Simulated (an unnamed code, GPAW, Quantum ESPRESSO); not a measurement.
# Bands by layer and vacuum level of monolayer T-CdI2, part 5 of 7

Wanted: the bands by layer, the work function or ionisation potential, and valence spectra of monolayer T-CdI2.

unnamed code, Quantum ESPRESSO 7.5 and GPAW 26.7.0; DFT, PBEsol, plane-wave PAW, default files, scalar-relativistic (the session's first sound run).

So far, gap on the k-mesh (eV): step 3 (relaxation, PBEsol) 2.58; step 4 (bands by layer, PBEsol) 2.58; step 5 (with spin–orbit coupling, PBEsol spin-orbit) 2.30; step 6 (Quantum ESPRESSO: self-consistent run) 2.56.

## Step 8: Projected DOS and spectra

Level of this step: DFT, PBEsol, plane waves, ultrasoft GBRV pseudopotentials, scalar-relativistic (Quantum ESPRESSO).

projwfc.x splits the states by atom and shell, which the spectra need, since each shell has its own cross section.

Contents of projwfc.in:

```
&projwfc
  prefix = 'pes'
  outdir = './tmp'
  filpdos = 'pes'
  ngauss = 0
  degauss = 0.00882
  DeltaE = 0.05
  Emin = -31.91
  Emax = 10.09
/
```

Started as:

```
$ OMP_NUM_THREADS=1 mpirun -n 4 projwfc.x -in projwfc.in > projwfc.out
```

Log:

```text
[banner, memory and clock lines left out]
Program PROJWFC v.7.5 starts

          URL

     ./tmp/pes.save/

     IMPORTANT: XC functional enforced from input :
     Exchange-correlation= PBESOL
                           (   1   4  10   8   0   0   0)
     Any further DFT definition will be discarded
     Please, verify this is what you really want

     Check: negative core charge=   -0.000002

     negative rho (up, down):  2.121E-02 0.000E+00

     Gaussian broadening (read from input): ngauss,degauss=   0    0.008820

     Calling projwave ....
     one sub-group per band group will be used

     linear algebra parallelized on   4 procs

  Problem Sizes
  natomwfc =           17
  nx       =            9
  nbnd     =           21
  nkstot   =            7
  npwx     =         2238
  nkb      =           54

     Atomic states used for projection
     (read from pseudopotential files):

     state #   1: atom   1 (I  ), wfc  1 (l=0 m= 1)
     state #   2: atom   1 (I  ), wfc  2 (l=1 m= 1)
     state #   3: atom   1 (I  ), wfc  2 (l=1 m= 2)
     state #   4: atom   1 (I  ), wfc  2 (l=1 m= 3)
     state #   5: atom   2 (Cd ), wfc  1 (l=2 m= 1)
     state #   6: atom   2 (Cd ), wfc  1 (l=2 m= 2)
     state #   7: atom   2 (Cd ), wfc  1 (l=2 m= 3)
     state #   8: atom   2 (Cd ), wfc  1 (l=2 m= 4)
     state #   9: atom   2 (Cd ), wfc  1 (l=2 m= 5)
     state #  10: atom   2 (Cd ), wfc  2 (l=0 m= 1)
     state #  11: atom   2 (Cd ), wfc  3 (l=1 m= 1)
     state #  12: atom   2 (Cd ), wfc  3 (l=1 m= 2)
     state #  13: atom   2 (Cd ), wfc  3 (l=1 m= 3)
     state #  14: atom   3 (I  ), wfc  1 (l=0 m= 1)
     state #  15: atom   3 (I  ), wfc  2 (l=1 m= 1)
     state #  16: atom   3 (I  ), wfc  2 (l=1 m= 2)
     state #  17: atom   3 (I  ), wfc  2 (l=1 m= 3)

 k =   0.0000000000  0.0000000000  0.0000000000
==== e(   1) =   -14.68027 eV ====
     psi = 0.421*[#   1]+0.421*[#  14]+0.150*[#  10]+0.004*[#   2]+0.004*[#  15]

    |psi|^2 = 1.000
==== e(   2) =   -14.11333 eV ====
     psi = 0.415*[#  14]+0.415*[#   1]+0.170*[#  11]
    |psi|^2 = 1.000
==== e(   3) =   -10.20944 eV ====
     psi = 0.302*[#   8]+0.302*[#   9]+0.181*[#   6]+0.181*[#   7]+0.008*[#   3]
          +0.008*[#   4]+0.008*[#  16]+0.008*[#  17]
    |psi|^2 = 0.998
==== e(   4) =   -10.20944 eV ====
     psi = 0.302*[#   8]+0.302*[#   9]+0.181*[#   6]+0.181*[#   7]+0.008*[#   3]
          +0.008*[#   4]+0.008*[#  16]+0.008*[#  17]
    |psi|^2 = 0.998
==== e(   5) =   -10.07330 eV ====
     psi = 0.976*[#   5]+0.009*[#   2]+0.009*[#  15]+0.001*[#   1]+0.001*[#  14]

    |psi|^2 = 0.998
==== e(   6) =   -10.00273 eV ====
     psi = 0.312*[#   6]+0.312*[#   7]+0.187*[#   8]+0.187*[#   9]
    |psi|^2 = 0.998
==== e(   7) =   -10.00273 eV ====
     psi = 0.312*[#   6]+0.312*[#   7]+0.187*[#   8]+0.187*[#   9]
    |psi|^2 = 0.998
==== e(   8) =    -5.87404 eV ====
     psi = 0.333*[#   2]+0.333*[#  15]+0.236*[#  10]+0.039*[#   1]+0.039*[#  14]
          +0.019*[#   5]
    |psi|^2 = 0.998
==== e(   9) =    -3.39363 eV ====
     psi = 0.498*[#   2]+0.498*[#  15]
    |psi|^2 = 0.997
==== e(  10) =    -3.17493 eV ====
     psi = 0.232*[#   3]+0.232*[#   4]+0.232*[#  16]+0.232*[#  17]+0.036*[#  12]
          +0.036*[#  13]
    |psi|^2 = 0.998
==== e(  11) =    -3.17493 eV ====
     psi = 0.232*[#   3]+0.232*[#   4]+0.232*[#  16]+0.232*[#  17]+0.036*[#  12]
          +0.036*[#  13]
    |psi|^2 = 0.998
==== e(  12) =    -2.88568 eV ====
     psi = 0.241*[#  16]+0.241*[#  17]+0.241*[#   3]+0.241*[#   4]+0.011*[#   8]
          +0.011*[#   9]+0.006*[#   6]+0.006*[#   7]
    |psi|^2 = 0.997
==== e(  13) =    -2.88568 eV ====
     psi = 0.241*[#  16]+0.241*[#  17]+0.241*[#   3]+0.241*[#   4]+0.011*[#   8]
          +0.011*[#   9]+0.006*[#   6]+0.006*[#   7]
    |psi|^2 = 0.997
==== e(  14) =    -0.06908 eV ====
     psi = 0.580*[#  10]+0.143*[#   2]+0.143*[#  15]+0.037*[#   1]+0.037*[#  14]
          +0.002*[#   5]
    |psi|^2 = 0.942
==== e(  15) =     1.49198 eV ====
     psi = 0.759*[#  11]+0.078*[#   1]+0.078*[#  14]
    |psi|^2 = 0.914
==== e(  16) =     2.98396 eV ====
     psi = 0.006*[#  10]
    |psi|^2 = 0.009
[...]
psi = 0.003*[#  11]
[...]
psi = 0.412*[#  12]+0.412*[#  13]+0.017*[#   3]+0.017*[#   4]+0.017*[#  16]
          +0.017*[#  17]
[...]
psi = 0.412*[#  12]+0.412*[#  13]+0.017*[#   3]+0.017*[#   4]+0.017*[#  16]
          +0.017*[#  17]
[...]
psi = 0.007*[#  10]
[...]
psi = 0.012*[#  11]
[...]
k =   0.0000000000  0.1924500898  0.0000000000
[...]
psi = 0.411*[#   1]+0.411*[#  14]+0.106*[#  10]+0.031*[#  12]+0.031*[#  13]
          +0.002*[#   2]+0.002*[#  15]+0.001*[#   3]+0.001*[#   4]+0.001*[#  16]
          +0.001*[#  17]
[...]
psi = 0.424*[#  14]+0.424*[#   1]+0.136*[#  11]+0.004*[#   6]+0.004*[#   7]
          +0.003*[#   8]+0.003*[#   9]
[...]
psi = 0.249*[#   8]+0.249*[#   9]+0.234*[#   6]+0.234*[#   7]+0.008*[#   3]
          +0.008*[#   4]+0.008*[#  16]+0.008*[#  17]
[...]
psi = 0.358*[#   8]+0.358*[#   9]+0.114*[#   6]+0.114*[#   7]+0.009*[#   5]
          +0.007*[#   3]+0.007*[#   4]+0.007*[#  16]+0.007*[#  17]+0.004*[#   1]
          +0.004*[#  14]+0.004*[#  11]+0.003*[#   2]+0.003*[#  15]
[...]
psi = 0.257*[#   6]+0.257*[#   7]+0.241*[#   8]+0.241*[#   9]
[...]
+0.023*[#   3]+0.023*[#   4]+0.023*[#  16]+0.023*[#  17]+0.011*[#   5]
          +0.004*[#  12]+0.004*[#  13]
[...]
+0.078*[#  15]+0.041*[#  12]+0.041*[#  13]+0.024*[#  10]+0.022*[#  11]
          +0.005*[#   8]+0.005*[#   9]+0.003*[#   5]+0.002*[#   1]+0.002*[#  14]

[...]
+0.053*[#  13]+0.004*[#   8]+0.004*[#   9]
[...]
+0.040*[#   2]+0.040*[#  15]+0.007*[#   1]+0.007*[#  10]+0.007*[#  14]
          +0.006*[#   6]+0.006*[#   7]+0.005*[#   8]+0.005*[#   9]+0.001*[#   5]

[...]
+0.009*[#  17]+0.006*[#  11]+0.001*[#  10]
[...]
+0.008*[#   7]+0.005*[#   8]+0.005*[#   9]
[...]
+0.043*[#  16]+0.043*[#  17]+0.019*[#   1]+0.019*[#  14]+0.002*[#  11]
          +0.001*[#  12]+0.001*[#  13]
[...]
+0.010*[#   2]+0.010*[#  15]+0.007*[#   3]+0.007*[#   4]+0.007*[#  16]
          +0.007*[#  17]
[...]
+0.021*[#  16]+0.021*[#  17]+0.019*[#   1]+0.019*[#  14]+0.007*[#  10]
          +0.004*[#   2]+0.004*[#  15]
[...]
+0.005*[#   2]+0.005*[#  15]+0.002*[#   1]+0.002*[#  14]+0.002*[#   3]
          +0.002*[#   4]+0.002*[#  16]+0.002*[#  17]+0.001*[#  11]
[...]
+0.002*[#   2]+0.002*[#  15]+0.002*[#   3]+0.002*[#   4]+0.002*[#  16]
          +0.002*[#  17]
[...]
psi = 0.360*[#   8]+0.360*[#   9]+0.138*[#   6]+0.138*[#   7]
[...]
+0.017*[#   1]+0.017*[#  14]+0.005*[#   2]+0.005*[#  15]+0.004*[#  11]
[...]
+0.005*[#  14]+0.003*[#   5]+0.003*[#   6]+0.003*[#   7]
[...]
+0.079*[#  13]+0.002*[#   8]+0.002*[#   9]
[...]
+0.003*[#  11]+0.001*[#   5]
[...]
+0.011*[#   7]+0.003*[#   8]+0.003*[#   9]
[...]
+0.004*[#   1]+0.004*[#  14]
[...]
+0.001*[#  16]+0.001*[#  17]
[...]
+0.037*[#  17]
[...]
+0.003*[#   1]+0.003*[#  14]
[...]
+0.007*[#  14]
[...]
k =   0.0000000000 -0.5773502693  0.0000000000
[...]
+0.011*[#   8]+0.011*[#   9]
[...]
+0.008*[#   4]+0.008*[#  16]+0.008*[#  17]
[...]
+0.003*[#  17]+0.001*[#  10]
[...]
+0.002*[#  14]+0.001*[#  10]+0.001*[#   2]+0.001*[#  15]
[...]
psi = 0.407*[#   8]+0.407*[#   9]+0.093*[#   6]+0.093*[#   7]
[...]
+0.001*[#   3]+0.001*[#   4]+0.001*[#  16]+0.001*[#  17]
[...]
+0.006*[#   7]+0.004*[#   8]+0.004*[#   9]
[...]
+0.009*[#  14]
[...]
+0.089*[#  13]
[...]
+0.013*[#   7]+0.002*[#   8]+0.002*[#   9]
[...]
+0.018*[#   2]+0.018*[#  15]+0.004*[#   1]+0.004*[#  14]
[...]
psi = 0.003*[#  10]+0.003*[#   2]+0.003*[#  15]
[...]
psi = 0.004*[#  10]
[...]
+0.005*[#  16]+0.005*[#  17]+0.002*[#   2]+0.002*[#  15]
[...]
k =   0.1666666667  0.2886751347  0.0000000000
[...]
+0.006*[#   8]+0.006*[#   9]+0.005*[#  12]+0.005*[#  13]
[...]
+0.007*[#   4]+0.007*[#  16]+0.007*[#  17]+0.006*[#   5]
[...]
+0.004*[#   2]+0.004*[#  15]
[...]
+0.001*[#   3]+0.001*[#   4]+0.001*[#  16]+0.001*[#  17]
[...]
+0.005*[#  13]+0.002*[#   5]+0.001*[#   6]+0.001*[#   7]
[...]
+0.004*[#   1]+0.004*[#  14]
[...]
+0.004*[#  14]+0.002*[#   6]+0.002*[#   7]
[...]
+0.003*[#  12]+0.003*[#  13]
[...]
+0.011*[#  12]+0.011*[#  13]+0.009*[#   1]+0.009*[#  14]
[...]
+0.015*[#  16]+0.015*[#  17]+0.002*[#   1]+0.002*[#  14]
[...]
+0.007*[#  16]+0.007*[#  17]+0.001*[#   2]+0.001*[#  15]
[...]
k =   0.1666666667  0.4811252245  0.0000000000
[...]
+0.005*[#   6]+0.005*[#   7]+0.003*[#   8]+0.003*[#   9]
[...]
+0.002*[#   5]+0.001*[#  12]+0.001*[#  13]
[...]
+0.002*[#  17]+0.001*[#  12]+0.001*[#  13]
[...]
+0.001*[#   2]+0.001*[#  15]
[...]
+0.001*[#   1]+0.001*[#  14]
[...]
+0.002*[#   4]+0.002*[#  16]+0.002*[#  17]+0.001*[#  11]
[...]
+0.001*[#   7]+0.001*[#   5]
[...]
+0.007*[#  14]+0.002*[#   6]+0.002*[#   7]
[...]
+0.003*[#   9]+0.003*[#  10]
[...]
+0.015*[#   2]+0.015*[#  15]+0.003*[#  12]+0.003*[#  13]+0.002*[#   1]
          +0.002*[#  14]
[...]
+0.039*[#   1]+0.039*[#  14]+0.016*[#   3]+0.016*[#   4]+0.016*[#  16]
          +0.016*[#  17]+0.003*[#  10]
[...]
+0.029*[#  16]+0.029*[#  17]+0.012*[#   2]+0.012*[#  15]+0.009*[#   1]
          +0.009*[#  14]+0.001*[#  10]
[...]
+0.015*[#  16]+0.015*[#  17]+0.003*[#   1]+0.003*[#  14]+0.002*[#   2]
          +0.002*[#  15]
[...]
+0.020*[#  16]+0.020*[#  17]+0.014*[#   2]+0.014*[#  15]+0.006*[#   1]
          +0.006*[#  14]
[...]
+0.002*[#   4]+0.002*[#  16]+0.002*[#  17]
[...]
+0.004*[#  16]+0.004*[#  17]+0.004*[#   2]+0.004*[#  15]+0.002*[#   1]
          +0.002*[#  14]+0.002*[#  10]
[...]
+0.006*[#   4]+0.006*[#  16]+0.006*[#  17]
[...]
k =   0.3333333333  0.5773502693  0.0000000000
[...]
+0.006*[#   8]+0.006*[#   9]
[...]
+0.006*[#   8]+0.006*[#   9]
[...]
+0.010*[#   4]+0.006*[#  14]+0.003*[#  12]+0.003*[#  13]
[...]
+0.010*[#  17]+0.006*[#   1]+0.003*[#  12]+0.003*[#  13]
[...]
psi = 0.996*[#   5]
[...]
+0.012*[#  15]+0.002*[#   3]+0.002*[#   4]
[...]
+0.012*[#   2]+0.002*[#  16]+0.002*[#  17]
[...]
+0.002*[#   5]
[...]
+0.024*[#  14]+0.006*[#   6]+0.006*[#   7]+0.002*[#   8]+0.002*[#   9]

[...]
+0.024*[#   1]+0.006*[#   6]+0.006*[#   7]+0.002*[#   8]+0.002*[#   9]

[...]
+0.004*[#   8]+0.004*[#   9]
[...]
psi = 0.628*[#  15]+0.172*[#   3]+0.172*[#   4]+0.008*[#   6]+0.008*[#   7]
          +0.004*[#   8]+0.004*[#   9]
[...]
==== e(  14) =     0.45289 eV ====
     psi = 0.550*[#  10]+0.101*[#   3]+0.101*[#   4]+0.101*[#  16]+0.101*[#  17]

    |psi|^2 = 0.953
==== e(  15) =     3.60141 eV ====
     psi = 0.239*[#  12]+0.239*[#  13]+0.084*[#  15]+0.049*[#   3]+0.049*[#   4]
          +0.049*[#  14]
    |psi|^2 = 0.708
==== e(  16) =     3.60146 eV ====
     psi = 0.239*[#  12]+0.239*[#  13]+0.084*[#   2]+0.049*[#   1]+0.049*[#  16]
          +0.049*[#  17]
    |psi|^2 = 0.708
==== e(  17) =     4.78536 eV ====
     psi = 0.684*[#  11]+0.056*[#   3]+0.056*[#   4]+0.056*[#  16]+0.056*[#  17]

    |psi|^2 = 0.908
==== e(  18) =     4.88392 eV ====
     psi = 0.022*[#  10]+0.002*[#   3]+0.002*[#   4]+0.002*[#  16]+0.002*[#  17]

    |psi|^2 = 0.028
==== e(  19) =     5.43730 eV ====
     psi = 0.018*[#  12]+0.018*[#  13]+0.004*[#   3]+0.004*[#   4]+0.003*[#  14]
          +0.002*[#  15]
    |psi|^2 = 0.050
==== e(  20) =     5.43739 eV ====
     psi = 0.018*[#  12]+0.018*[#  13]+0.004*[#  16]+0.004*[#  17]+0.003*[#   1]
          +0.002*[#   2]
    |psi|^2 = 0.050
==== e(  21) =     5.44355 eV ====
     psi = 0.016*[#  11]
    |psi|^2 = 0.017

Lowdin Charges:

     Atom #   1: total charge =   6.9129, s =  1.8280,
     Atom #   1: total charge =   6.9129, p =  5.0848, pz=  1.7772, px=  1.6538, py=  1.6538,
     Atom #   1: total charge =   6.9129, d =  0.0000, dz2=  0.0000, dxz=  0.0000, dyz=  0.0000, dx2-y2=  0.0000, dxy=  0.0000,
     Atom #   2: total charge =  12.1211, s =  0.7917,
     Atom #   2: total charge =  12.1211, p =  1.3476, pz=  0.4463, px=  0.4506, py=  0.4506,
     Atom #   2: total charge =  12.1211, d =  9.9818, dz2=  1.9967, dxz=  1.9965, dyz=  1.9965, dx2-y2=  1.9961, dxy=  1.9961,
     Atom #   3: total charge =   6.9129, s =  1.8281,
     Atom #   3: total charge =   6.9129, p =  5.0848, pz=  1.7772, px=  1.6538, py=  1.6538,
     Atom #   3: total charge =   6.9129, d =  0.0000, dz2=  0.0000, dxz=  0.0000, dyz=  0.0000, dx2-y2=  0.0000, dxy=  0.0000,
     Spilling Parameter:   0.0020
```

This step gave:

```
gap from the DOS mesh                          : 2.563 eV
share of occupied states in no projected shell : 0.0022 of the occupied states in the window
```

Maxima picked by a test of local sharpness, so broad peaks and shoulders can be missing; peaks within 0.45 eV of a curve's cut are left out. Valence peaks, by row:

```
photon energy (eV)  binding energy (eV)  height (% of the maximum within 13 eV)  main shell  its share (%)
              21.2                7.192                                   84.98       Cd 4d          96.78
              21.2                3.542                                   20.43        I 5p             97
              21.2                2.392                                   26.08        I 5p          96.25
              21.2                1.742                                   36.25        I 5p          97.32
              21.2                1.292                                   55.61        I 5p          98.21
              21.2               0.3423                                     100        I 5p          98.72
               100                11.29                                   15.53        I 5s          91.48
               100                7.192                                     100       Cd 4d          98.97
               100                3.542                                   6.052        I 5p          57.75
               100                2.392                                   5.375        I 5p          82.35
               100                1.292                                   10.53        I 5p          91.46
               100               0.3423                                   18.93        I 5p          91.95
              1487                11.29                                    10.8        I 5s          87.99
              1487                7.192                                     100       Cd 4d          99.15
              1487                3.542                                   5.372        I 5p          65.27
              1487                2.392                                   5.308        I 5p          83.64
              1487                1.292                                   10.49        I 5p          92.07
              1487               0.3423                                   18.97        I 5p          92.08
              2984                11.29                                   21.99        I 5s          93.16
              2984                7.192                                     100       Cd 4d          98.28
              2984                3.542                                    9.94        I 5p          67.35
              2984                2.392                                   9.749        I 5p          86.97
              2984                1.742                                   13.08        I 5p           91.1
              2984                1.292                                   19.67        I 5p          93.79
              2984               0.3423                                   34.93        I 5p          95.46
              5950                11.29                                   55.93        I 5s          96.44
              5950                7.192                                     100       Cd 4d          96.04
              5950                3.492                                   20.97        I 5p          64.83
              5950                2.392                                   19.55        I 5p          88.24
              5950                1.742                                   26.27        I 5p          92.26
              5950                1.292                                   39.72        I 5p          94.47
              5950               0.3423                                   69.64        I 5p          97.41
```

Spectra as before, but with a recipe of its own (widths, and in some runs the light), which changes peak heights and what is resolved: Gaussian 0.3 eV, Lorentzian 0.05 eV plus 0.05 times the binding energy, linear light, analyser at 54.7°, emission 0° from the normal, Fermi edge at 300 K; some photon energies differ too.

(Part 5 of 7 ends here.)

[Logs are printed without paths, hosts, clocks, repeated set-up lines and the standing remarks that a program may print on its own settings, such as how far it seeks lower states.]

[Hosts, paths, dates, database ids (printed as entryN), source tags and the programs' standing remarks are cut or masked in the printed files.]

[Maps of the electrostatic potential energy from the unnamed code leave out the sawtooth potential of an applied field or a dipole correction, so their vacuum need not be flat; work functions include it.]
